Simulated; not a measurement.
# How LiBr (Fm-3m) expands on warming, part 2 of 5

Aim: the lattice, expansion, heat capacity and bulk modulus of LiBr as it warms.

What experiment has found for this phase:
- volume expansion coefficient 149.4 1e-6/K and heat capacity C_P per formula unit 48.9 J/mol/K near room temperature (given in “High-Throughput Prediction of Finite-Temperature Properties using the Quasi-Harmonic Approximation”, 2016, arXiv:1603.06924)
- volume expansion coefficient 146.7 1e-6/K near room temperature (given in “Descriptors for thermal expansion in solids”, 2017, arXiv:1701.03966)

DFT LDA, scalar-relativistic, plane waves, PAW.

So far. Step 2 (A first coarse run): The start is under -2.8 GPa at this level and looks like an insulator or semiconductor on this mesh. Step 5 (Tight relaxation): The residual pressure is 0.0027 GPa, small enough for phonons.

**6. Relaxing at another setting**

The functional, the potentials or the cutoff change, so the crystal is relaxed again at the new setting.

input.yaml

```yaml
crystal:
  lattice:
    - [0.0, 2.6549767116, 2.6549767116]
    - [2.6549767116, 0.0, 2.6549767116]
    - [2.6549767116, 2.6549767116, 0.0]
  atoms:
    - { symbol: Li, position: [0.0, 0.0, 0.0] }
    - { symbol: Br, position: [0.5, 0.5, 0.5] }
kpoints:
  mp_grid: { grid: [8, 8, 8] }
hamiltonian:
  xc: lda
scf:
  occupations: { method: fixed }
output:
  forces: true
  stress: true
  eigenvalues: true
  write_density: true
  write_potential: true
  elf: true
  volumetric_format: npy
basis:
  ecutwfc: 550.0
relax:
  adjacent_minimum: "off"
  f_tol: 0.001
  max_steps: 60
  cell: { stress_tol: 0.01 }
```

Started as:

```
> dft run input.yaml --threads 4 --pin off --max-ram 16384MiB --backend cpu --events-out ev --progress --plain --runs-dir out
```

Numbers of over 12 decimals in the logs are rounded to 6 here.

Log:

```text
[...]
Crystal: 2 atoms, lattice volume = 37.429 Å³
Basis set: ecut = 550 eV, 1067 PW (Γ)
Bands: 9, of which v1, the nominal top of the filled ones, is band 5 counted from 1 (4 counted from 0)
Symmetry: 48 space group operations
[...]
k-points: 29 of 512
[...]
SCF iter   1: F=—  HF=-2898.683326 eV  |F-HF|=—  |Δ(HF+E_count)|=         —  Δρ=5.16e-3  dr2=4.23e-3  ethr=1.77e-3  ⟨swp⟩=5.0  Hψ=1573  notcnv=0  defer=53
[...]
SCF iter   6: F=-2898.678308 eV  HF=-2898.678308 eV  |F-HF|=3.64e-12  |Δ(HF+E_count)|=  1.21e-10  Δρ=1.40e-6  dr2=1.80e-10  ethr=4.06e-11  ⟨swp⟩=8.3  Hψ=1877  notcnv=0
SCF 1 converged in 6 iterations: F = -2898.678308 eV  dr2 = 1.80e-10
[...]
relax step   1: F+E_penalty+E_count = -2898.67830820 eV  Δ(F+E_penalty+E_count) = +0.000e0 eV  max|allowed force component| = 3.201e-30 eV/Å  Δτ_max = 0.0000 Å  P = +0.003 GPa  Ω = 37.429 Å³  (6 SCF iters, dr2 threshold 1.00e-7 eV, accepted)
[...]
SCF iter   5: F=-2898.678308 eV  HF=-2898.678308 eV  |F-HF|=9.09e-13  |Δ(HF+E_count)|=  9.09e-13  Δρ=1.51e-8  dr2=1.24e-13  ethr=1.00e-12  ⟨swp⟩=9.3  Hψ=1494  notcnv=0
SCF 2 converged in 5 iterations: F = -2898.678308 eV  dr2 = 1.24e-13
relax step   2: F+E_penalty+E_count = -2898.67830820 eV  Δ(F+E_penalty+E_count) = -6.366e-12 eV  max|allowed force component| = 7.679e-30 eV/Å  Δτ_max = 0.0000 Å  P = +0.003 GPa  Ω = 37.429 Å³  stress off target by 3.42e-3 GPa  SCF on the basis re-selected at this cell (its energy is not comparable with the rows above)  (5 SCF iters)
[...]
SCF converged after 5 iterations
Free energy (F): -2898.678308 eV
[...]
Internal energy: -2898.678308 eV  (E = F + TS)
E sigma→0 (E₀):  -2898.678308 eV
Fermi energy:    2.772700 eV
[...]
--- Stress (GPa, compression-positive) ---
        0.003421      -0.000000       0.000000
        0.000000       0.003421       0.000000
        0.000000       0.000000       0.003421
  P = ⅓ Tr σ = 0.0034 GPa (0.034 kbar)
--- Band table (eV; the first three rows and the last of 29) ---
[...]
--- Relaxed structure (1 steps of the walk, 1 accepted, 1 SCFs on fresh bases) ---
[...]
cell:  # Å, volume = 37.4293 Å³
    - [0.0, 2.6549767116, 2.6549767116]
    - [2.6549767116, 0.0, 2.6549767116]
    - [2.6549767116, 2.6549767116, 0.0]
  atoms:
    - { symbol: Li, position: [0.0, 0.0, 0.0] }
    - { symbol: Br, position: [0.5, 0.5, 0.5] }
```

It took 0.68 s on 4 threads of Arm Neoverse V2, shared host; peak memory 0.29 GiB; 2 s of CPU time.

Little changed from the start: no atom moved by 0.005 Å and no cell edge by 0.1 %.

This step gave:

```
pressure : 0.003421 GPa
```

Electrostatic potential energy in the ac plane of the conventional cell at fractional y = 0.000, with atoms of Li and Br within 0.2 Å of it. With pseudopotentials it is smooth inside the atoms' cores, unlike the true potential.

Ten even steps from '_' (-72 eV) to '@' (8 eV), each cell a mean:
```
++##@@@@@@**..____==%%@@@@%%**
##%%@@@@@@%%++----##@@@@@@@@%%
@@@@@@@@@@@@@@%%%%@@@@@@@@@@@@
@@@@@@@@@@@@@@@@@@@@@@@@@@@@@@
%%@@@@@@@@@@@@@@@@@@@@@@@@@@%%
--++%%@@@@@@%%##%%@@@@@@@@##==
__..**@@@@@@##++**%%@@@@%%--__
____**@@@@%%**==++##@@@@%%--__
__--##@@@@@@##**##%%@@@@@@++..
**##@@@@@@@@@@%%@@@@@@@@@@%%**
@@@@@@@@@@@@@@@@@@@@@@@@@@@@@@
@@@@@@@@@@@@@@@@@@@@@@@@@@@@@@
%%@@@@@@@@@@##****%%@@@@@@@@@@
**%%@@@@@@##--__..++@@@@@@%%##
==**%%@@@@**______--%%@@@@##++
```
Columns run along a (5.3 Å; values clipped at the 3rd and 97th percentile), rows up along c (5.3 Å), edges of the conventional cell, whose origin can differ from the input's. Atoms in or near the plane, at fractional coordinates: Li at (0.00, 0.00), Li at (0.50, 0.50), Br at (0.50, 0.00), Br at (0.00, 0.50).

Valence density in the ac plane of the conventional cell at fractional y = 0.000, with atoms of Li and Br within 0.2 Å of it. It is the smooth field of the valence electrons, not physical close to the nuclei.

Ten steps, logarithmic in the rise over the least value, from '_' (0.1 e/Å³) to '@' (7.3 e/Å³), each cell a mean:
```
@@++__..--++++==++++==::__--%%
--..__..::==++++++++--..____--
________..--======--::________
::::..____..::::::..______..::
====::..______..________::--==
++++==::____..--::____..--++++
==++++--..__++%%##::__::==++++
::++++--....##@@%%--..::==++==
++++++--..__--##++..__::==++++
++++--::______..______..--==++
----::______......______..::--
....______::------::..____....
..______::--++++++==::..______
**--__..--++++++++++==::__..++
@@**....--++++::==++==::__--@@
```
Columns run along a (5.3 Å), rows up along c (5.3 Å), edges of the conventional cell, whose origin can differ from the input's. Atoms in or near the plane, at fractional coordinates: Li at (0.00, 0.00), Li at (0.50, 0.50), Br at (0.50, 0.00), Br at (0.00, 0.50).

ELF in the ac plane of the conventional cell at fractional y = 0.000, with atoms of Li and Br within 0.2 Å of it. It is the smooth field of the valence electrons, not physical close to the nuclei.

Ten even steps from '0' (0.24 × 1e-1) to '9' (9.84 × 1e-1), each cell a mean:
```
940488402786118
200368867874101
110136888752011
653113676520246
886310111102578
688620021015787
148740497116872
038840699217860
368730264016884
887510000003688
875201344211368
431025787631134
000157888863000
620378634885104
960488301686129
```
Columns run along a (5.3 Å), rows up along c (5.3 Å), edges of the conventional cell, whose origin can differ from the input's. Atoms in or near the plane, at fractional coordinates: Li at (0.00, 0.00), Li at (0.50, 0.50), Br at (0.50, 0.00), Br at (0.00, 0.50).

The residual pressure is 0.0034 GPa, small enough for phonons.

**7. The quasi-harmonic study, cutoff 550 eV, k-mesh 8×8×8**

Thermal expansion follows from how the free energy of the vibrations (and of the electrons in a metal) changes with strain, so the program makes strained cells, their phonons and a fit in one run.

input.yaml, the sections that differ from step 6:

```yaml
output:
  eigenvalues: true
phonons:
  method: dfpt
  qmesh: [4, 4, 4]
  temperatures: { t_max: 500.0, t_step: 25 }
  thermal_expansion: {}
# crystal, kpoints, hamiltonian, scf, basis: as in step 6
# relax: removed
```

Log:

```text
[...]
Crystal: 2 atoms, lattice volume = 37.429 Å³
Basis set: ecut = 550 eV, 1067 PW (Γ), exchange–correlation on 60×60×60 points (8 copies of the dense FFT grid, shifted against one another)
Bands: 9, of which v1, the nominal top of the filled ones, is band 5 counted from 1 (4 counted from 0)
Symmetry: 48 space group operations
[...]
k-points: 29 of 512
[...]
SCF iter   1: F=—  HF=-2898.683326 eV  |F-HF|=—  |Δ(HF+E_count)|=         —  Δρ=5.16e-3  dr2=4.23e-3  ethr=1.77e-3  ⟨swp⟩=5.0  Hψ=1573  notcnv=0  defer=53
[...]
SCF iter   7: F=-2898.678308 eV  HF=-2898.678308 eV  |F-HF|=9.09e-13  |Δ(HF+E_count)|=  5.91e-12  Δρ=3.50e-8  dr2=1.78e-13  ethr=1.00e-12  ⟨swp⟩=8.1  Hψ=1538  notcnv=0
SCF 1 converged in 7 iterations: F = -2898.678308 eV  dr2 = 1.78e-13
[...]
relax step   1: F+E_penalty+E_count = -2898.67830812 eV  Δ(F+E_penalty+E_count) = +0.000e0 eV  max|allowed force component| = 4.493e-30 eV/Å  Δτ_max = 0.0000 Å  (7 SCF iters, accepted)
SCF converged after 7 iterations
Free energy (F): -2898.678308 eV
[...]
Internal energy: -2898.678308 eV  (E = F + TS)
E sigma→0 (E₀):  -2898.678308 eV
Fermi energy:    2.772701 eV
[...]
--- Stress (GPa, compression-positive) ---
        0.003418       0.000000       0.000000
       -0.000000       0.003418      -0.000000
        0.000000       0.000000       0.003418
  P = ⅓ Tr σ = 0.0034 GPa (0.034 kbar)
--- Band table (eV; the first three rows and the last of 29) ---
[...]
── thermal expansion: 3 new cells, 3 in all ──
thermal expansion: relaxation of cell 2
thermal expansion: relaxation of cell 3
── thermal expansion: 2 new cells, 5 in all ──
thermal expansion: relaxation of cell 4
thermal expansion: lower-state search of cell 4
thermal expansion: phonons of cell 4
thermal expansion: relaxation of cell 5
thermal expansion: phonons of cell 5
── thermal expansion: 8 new cells, 13 in all ──
thermal expansion: relaxation of cell 6
thermal expansion: relaxation of cell 7
thermal expansion: relaxation of cell 8
thermal expansion: relaxation of cell 9
thermal expansion: relaxation of cell 10
thermal expansion: relaxation of cell 11
thermal expansion: relaxation of cell 12
thermal expansion: relaxation of cell 13
thermal expansion: phonons of cell 6
thermal expansion: phonons of cell 7
thermal expansion: phonons of cell 8
thermal expansion: phonons of cell 9
thermal expansion: phonons of cell 10
--- Relaxed structure (1 steps of the walk, 1 accepted, 0 SCFs on fresh bases) ---
  F+E_penalty+E_count = -2898.67830812 eV   max|allowed force component| = 4.493e-30 eV/Å
  atoms:
    - { symbol: Li, position: [0.0, 0.0, 0.0] }
    - { symbol: Br, position: [0.5, 0.5, 0.5] }
--- Thermal expansion: 13 cells in 3 rounds, 0 GPa ---
  no lower state was reached at cell 4
  without vibrations: a 3.75483, b 3.75483, c 3.75483 Å, V 37.4332 Å³, B 33.30 GPa
  at 0 K: a 3.77464, b 3.77464, c 3.77464 Å, V 38.0287 Å³, B 31.67 GPa
  zero-point expansion: a +0.528, b +0.528, c +0.528, V +1.591 %
      T/K        a/Å        b/Å        c/Å       V/Å³ | expansion of a, b, c, V (1e-6/K)   | that of V in the mean from 25 °C | C_P, C_V (J/mol K of the cell) | B_T, B_S (GPa)
     0.00    3.77464    3.77464    3.77464    38.0287 |    0.00    0.00    0.00    0.00 |  100.33 |     0.000     0.000 |    31.67    31.67
    50.00    3.77552    3.77552    3.77552    38.0553 |   13.16   13.16   13.16   39.48 |  117.82 |    16.938    16.882 |    31.46    31.57
   100.00    3.77966    3.77966    3.77966    38.1808 |   29.49   29.49   29.49   88.47 |  131.39 |    33.402    32.851 |    30.62    31.13
   150.00    3.78622    3.78622    3.78622    38.3798 |   38.99   38.99   38.99  116.96 |  141.47 |    41.894    40.497 |    29.45    30.46
   200.00    3.79423    3.79423    3.79423    38.6238 |   45.23   45.23   45.23  135.68 |  150.11 |    46.611    44.202 |    28.12    29.66
   250.00    3.80332    3.80332    3.80332    38.9022 |   50.48   50.48   50.48  151.45 |  158.50 |    49.754    46.173 |    26.65    28.72
   298.15    3.81305    3.81305    3.81305    39.2014 |   55.68   55.68   55.68  167.03 |       - |    52.210    47.286 |    25.07    27.68
   325.00    3.81891    3.81891    3.81891    39.3826 |   58.92   58.92   58.92  176.75 |  172.20 |    53.522    47.717 |    24.11    27.04
   375.00    3.83085    3.83085    3.83085    39.7530 |   66.23   66.23   66.23  198.68 |  183.09 |    56.128    48.297 |    22.10    25.68
   425.00    3.84448    3.84448    3.84448    40.1788 |   76.54   76.54   76.54  229.62 |  196.57 |    59.385    48.692 |    19.72    24.05
   475.00    3.86068    3.86068    3.86068    40.6890 |   93.28   93.28   93.28  279.83 |  214.58 |    64.275    48.974 |    16.79    22.03
   500.00    3.87031    3.87031    3.87031    40.9941 |  106.82  106.82  106.82  320.45 |  226.56 |    68.096    49.087 |    15.00    20.80
  the static fit leaves 0.000 meV an atom of the energies and, of the stresses, 0.000 GPa of each cell's largest along a strain (root mean squares over the cells), whose Pulay part it has at -0.005 GPa
  vibrations' free energy: its fit leaves 0.0004 meV an atom at the most
  the electrons' free energy at temperature is not in it: every band gap is over 0.52 eV
  free energies summed between the sampled wave vectors
  estimated error of the fitted expansion in any direction: up to 1.391e-6/K, at 500 K (an estimate, not a bound: it was exceeded on models of known expansion)
  by sums over the sampled wave vectors an expansion of the volume parts by up to 1.31e-6/K
  by a static energy of one degree less an expansion of the volume parts by up to 0.73e-6/K
  band gaps on the cells' k-points are 4.570 to 5.309 eV
```

The job ended after 5 min (4 threads; peak memory 0.82 GiB; 19 min of CPU time).

This step gave:

```yaml
pressure: 0.003418 GPa
volume_expansion_coefficient_at_298_k: 167.0 1e-6/K
c_p_at_298_k: 26.11 J/mol-atom/K
entropy_at_298_k: 37.00 J/mol-atom/K
isothermal_bulk_modulus_at_298_k: 25.07 GPa
grueneisen_parameter_at_298_k: 2.091
volume_at_298_k: 19.60 Å³/atom
principal_linear_expansion_coefficients_at_298_k: 55.68, 55.68, 55.68 1e-6/K
```

Strained cells of the study; zero-point energy where phonons were solved; the pressures are stresses at a fixed cutoff and can carry an offset from the finite basis. Expansion cells, by row:

```
cell  |a| (Å)  |b| (Å)  |c| (Å)  V (Å³/atom)  E - E_lowest (meV/atom)  pressure, compression positive (GPa)  gap (eV)  zero-point energy (meV/atom)
   1    3.755    3.755    3.755        18.71                        0                                -0.002      5.15                             -
   2    3.785    3.785    3.785        19.17                    1.081                                -0.757     5.027                             -
   3    3.725    3.725    3.725        18.27                    1.143                                 0.838     5.278                             -
   4    3.755    3.755    3.755        18.72                        0                                -0.013     5.148                         30.75
   5    3.774    3.774    3.774           19                    0.444                                -0.494     5.071                         29.85
   6     3.78     3.78     3.78         19.1                    0.772                                -0.645     5.046                         29.55
   7    3.805    3.805    3.805        19.48                    3.003                                -1.222     4.948                         28.36
   8     3.83     3.83     3.83        19.87                    6.624                                -1.749     4.852                         27.17
   9    3.856    3.856    3.856        20.27                    11.57                                -2.228     4.761                         25.97
  10    3.881    3.881    3.881        20.67                    17.77                                -2.663     4.672                         24.77
  11    3.718    3.718    3.718        18.17                    1.757                                 1.051     5.309                             -
  12    3.736    3.736    3.736        18.44                    0.428                                 0.502     5.228                             -
  13    3.912    3.912    3.912        21.17                    26.82                                -3.131      4.57                             -
```

[end of part 2 of 5]

[Logs are printed without paths, hosts, clocks, repeated set-up lines and the standing remarks that a program may print on its own settings, such as how far it seeks lower states.]

[Hosts, paths, dates, database ids (printed as entryN), source tags and the programs' standing remarks are cut or masked in the printed files.]

[A step with changed settings may run another functional than the one named; its input shows which.]

[Pressures of single members of a volume series are the stress at the run's cutoff; with an incomplete basis they can lie off −dE/dV of the same runs, and they are not shown converged.]
